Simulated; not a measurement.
# From PBE to G0W0: GaCuCCl4O (P-1), part 2 of 2

Aim: the quasiparticle gap of GaCuCCl4O (P-1), starting from PBE.

PBE, then G0W0 on it, plane waves, PAW. Known limits of the many-body steps: finite bands, screening cutoff and k mesh; no spin-orbit coupling in G0W0; d shells not analysed; screening cutoff under 40 eV in some runs.

So far. Step 3 (Bands along the symmetry lines): Over mesh and path the gap is 3.150 eV, from k = (0.000, -0.500, 0.000) to k = Γ. The least direct gap found is 3.166 eV, at k = Γ. Step 4 (G0W0 on the 2×2×2 mesh): Over all 8 irreducible mesh points the G0W0 gap is 5.545 eV, from k = (0.000, -0.500, 0.000) to k = Γ. The PBE gap of this run on the mesh is 3.151 eV. The two states that bound the G0W0 gap lie that far apart at the start, so the correction of the gap is 5.545 − 3.151 = +2.394 eV.

In doubt: one-shot GW on d or f shells is unsure (step 4), so the values of those runs are not to be relied on; masses and optical values from hybrid runs of this build are listed as unsure (in some of the runs), which bears on the screening that GW takes from such a start.

## Step 5: Spin-orbit coupling in PBE

This run has two-component orbitals with spin-orbit coupling.

This step: DFT, PBE with spin-orbit coupling, plane waves, PAW; PAW set soft_1.

Contents of input.yaml:

```yaml
crystal:
  lattice:
    - [6.8769, 0.0, 0.0]
    - [0.522228115, 6.9960358808, 0.0]
    - [3.0741926905, 1.1449101349, 8.1219214749]
  atoms:
    - { symbol: Ga, position: [0.2081665666, 0.7574132111, 0.7643240985] }
    - { symbol: Ga, position: [0.7918334334, 0.2425867889, 0.2356759015] }
    - { symbol: Cu, position: [0.022745104, 0.7338024064, 0.2203571138] }
    - { symbol: Cu, position: [0.977254896, 0.2661975936, 0.7796428862] }
    - { symbol: C, position: [0.2827240723, 0.7757339647, 0.2143510568] }
    - { symbol: C, position: [0.7172759277, 0.2242660353, 0.7856489432] }
    - { symbol: Cl, position: [0.9210642142, 0.756937292, 0.9889027727] }
    - { symbol: Cl, position: [0.0789357858, 0.243062708, 0.0110972273] }
    - { symbol: Cl, position: [0.7852164132, 0.9565929156, 0.3873724251] }
    - { symbol: Cl, position: [0.2147835868, 0.0434070844, 0.6126275749] }
    - { symbol: Cl, position: [0.8424017929, 0.4560128272, 0.3819958627] }
    - { symbol: Cl, position: [0.1575982071, 0.5439871728, 0.6180041373] }
    - { symbol: Cl, position: [0.4876463372, 0.6931938752, 0.8219630673] }
    - { symbol: Cl, position: [0.5123536628, 0.3068061248, 0.1780369327] }
    - { symbol: O, position: [0.4396928157, 0.8115366937, 0.2184202269] }
    - { symbol: O, position: [0.5603071843, 0.1884633063, 0.7815797731] }
kpoints:
  mp_grid: { grid: [4, 4, 4] }
  band_path:
    path:
      - [0.0, 0.0, 0.0]
      - [0.0, -0.5, 0.0]
      - [-0.5, 0.0, 0.0]
      - [0.0, 0.0, -0.5]
      - [-0.5, -0.5, -0.5]
      - [-0.5, 0.0, -0.5]
      - [0.0, -0.5, -0.5]
      - [-0.5, -0.5, 0.0]
    npoints: 1
hamiltonian:
  xc: pbe
  pseudopotentials: { kind: paw_fr, paw: { folder: soft_1 } }
scf:
  occupations: { method: fixed }
  n_extra_bands: 18
magnetization:
  noncollinear: true
  spin_orbit: true
output:
  eigenvalues: true
  forces: true
  stress: true
```

Run with:

```console
dft run input.yaml --threads 2 --pin off --max-ram 73728MiB --backend cuda --events-out ev --progress --plain --runs-dir out --devices 1 --max-vram 13GiB
```

Elapsed: 22 s, on 1 × NVIDIA H100 80GB HBM3 (shared by 6 runs) with 2 threads of AMD EPYC 7R13 (Zen 3), shared host; peak memory 1.5 GiB.

Numbers from this step:

* pressure: 0.9471 GPa
* gap: 3.140 eV
* valence top at: X
* conduction bottom at: Γ
* least direct gap: 3.156 eV

Over mesh and listed points the gap is 3.140 eV, from k = (0.000, -0.500, 0.000) to k = Γ. The least direct gap found is 3.156 eV, at k = Γ. PBE+SOC against PBE: 3.140 − 3.150 = −0.010 eV, with the same mesh, set of files (read in its fully relativistic form for the spin-orbit run) and cutoff, and both edges at the same k points. The spin-orbit run sees mesh and listed points alone, so its gap is an upper bound: the coupling can move an edge off these points, and the change over the zone, its sign included where it is small, is not known.

## Step 6: The runs together

Each gap is the least one over the points named; times are wall times on shared hosts, not benchmarks. A G0W0 time includes the run's own self-consistent start. Runs with listed points see these and the mesh alone, so an edge that moves elsewhere is missed. Rows marked * are further runs, not shown as steps, whose inputs differ from the G0W0 step on the same start in the columns given; solver thresholds can differ too. Rows marked ? have an edge level that the program doubts.

| level | mesh | files, cutoff | bands summed, screening | points | gap (eV) | valence top | conduction bottom | least direct gap (eV) | time |
| --- | --- | --- | --- | --- | --- | --- | --- | --- | --- |
| PBE | 4×4×4 | soft_1 PAW, 420 eV | - | mesh and path | 3.150 | (0.000, -0.500, 0.000) | Γ | 3.166 | 20 s |
| PBE+SOC | 4×4×4 | soft_1 PAW, 420 eV | - | mesh and listed points | 3.140 | (0.000, -0.500, 0.000) | Γ | 3.156 | 22 s |
| G0W0@PBE*? | 2×2×2 | soft_1 PAW, 420 eV | 215, 30 eV | all 8 irreducible mesh points | 6.844 | (0.000, -0.500, 0.000) | Γ | 6.851 | 11 s |
| G0W0@PBE* | 2×2×2 | soft_1 PAW, 420 eV | 482, 60 eV | all 8 irreducible mesh points | 5.946 | (0.000, -0.500, 0.000) | Γ | 5.958 | 26 s |
| G0W0@PBE | 2×2×2 | soft_1 PAW, 420 eV | 957, 100 eV | all 8 irreducible mesh points | 5.545 | (0.000, -0.500, 0.000) | Γ | 5.563 | 53 s |
| G0W0@PBE* | 2×2×2 | soft_1 PAW, 420 eV | 482, 60 eV, plasmon pole | all 8 irreducible mesh points | 6.057 | (0.000, -0.500, 0.000) | Γ | 6.069 | 25 s |

## Step 7: Outcome

```yaml
pbe_gap_over_mesh_and_path: 3.150 eV, from k = (0.000, -0.500, 0.000) to k = Γ
g0w0_pbe_gap_over_all_8_irreducible_mesh_points: 5.545 eV, from k = (0.000, -0.500, 0.000) to k = Γ
pbe_soc_gap_over_mesh_and_listed_points: 3.140 eV
gw_settings: 2×2×2 mesh, 887 empty bands, screening to 100 eV, PAW set soft_1 files
known_limits: finite bands, screening cutoff and k mesh; no spin-orbit coupling in G0W0; d shells not analysed; screening cutoff under 40 eV in some runs
```

Over all 8 irreducible mesh points the G0W0 gap is 5.545 eV, from k = (0.000, -0.500, 0.000) to k = Γ. The PBE gap of this run on the mesh is 3.151 eV. The two states that bound the G0W0 gap lie that far apart at the start, so the correction of the gap is 5.545 − 3.151 = +2.394 eV. The valence state moves by 0.567 − 1.715 = −1.148 eV and the conduction state by 6.112 − 4.866 = +1.246 eV, on the run's own scale; how far single levels stand from their limit in bands is not shown. Both edges that PBE shows over mesh and path lie at k points where levels were corrected. Levels at other points were not corrected, so a lower G0W0 gap elsewhere in the zone is not ruled out. From 215 bands and 30 eV to 957 bands and 100 eV the gap moves by 5.545 − 6.844 = −1.299 eV (rung by rung 6.844, 5.946, 5.545 eV); bands and screening cutoff rise together, so their parts are not told apart. An edge row is in doubt in the run with 215 bands, so no limit is drawn and it is not known. With the plasmon pole model in place of the contour deformation model and all else as in the G0W0@PBE row with 482 bands, the gap differs by 6.057 − 5.946 = +0.111 eV. G0W0 on other starts in this series, not shown as steps and not all at these settings: 6.582 eV on HSE06 (2×2×2, soft_1 PAW, 482 bands, 60 eV) and 5.834 eV on LDA (2×2×2, soft_1 PAW, 482 bands, 60 eV). PBE+SOC against PBE: 3.140 − 3.150 = −0.010 eV, with the same mesh, set of files (read in its fully relativistic form for the spin-orbit run) and cutoff, and both edges at the same k points. The spin-orbit run sees mesh and listed points alone, so its gap is an upper bound: the coupling can move an edge off these points, and the change over the zone, its sign included where it is small, is not known. What spin-orbit coupling does to the G0W0 levels was not computed, so no sum with the G0W0 gap is formed. The G0W0 runs are scalar-relativistic. One-shot GW is known to converge slowly in bands for compounds with shallow d shells. The cell holds Cu and Ga; the filling of the d shell and its place against the gap were not analysed here. No pair of G0W0 runs that differ in the mesh alone is shown (2×2×2 is a supercell whose nearest images lie 14 Å apart), so the error from the mesh is not known here. G0W0@PBE runs of this series with other atomic data on the same mesh, not shown as steps, give 5.957 eV (hard PAW, 1020 eV, 490 bands, screening to 60 eV; the table's row with the same empty bands and screening cutoff has 5.946 eV); where bands and cutoffs differ too, the part of the files is not isolated. A screening cutoff under 40 eV is crude: G0W0@PBE with 215 bands at 30 eV.

[Paths, hosts, dates, memory and timing lines, banners, echoed tables and standing remarks are left out of the program output.]

[Logs are printed without paths, hosts, clocks, repeated set-up lines and the standing remarks that a program may print on its own settings, such as how far it seeks lower states.]

[Runs of the session that timed out or met a known fault of the program may be left out.]

[Cells called generated may have been cut or substituted from an entry of the Crystallography Open Database or the Materials Project.]

[Hosts, paths, dates, database ids (printed as entryN), source tags and the programs' standing remarks are cut or masked in the printed files.]

[Where an RPA ε∞ is given, it is that of the G0W0 mesh and is not shown converged in it. Names of k-points follow the symmetry that the program found, which can be lower than the space group named. Band edges on a path are those of the sampled points; other points can move an edge, and change direct to indirect where valleys lie close.]

[Hybrid gaps are those of their k-mesh and are not shown converged in it.]
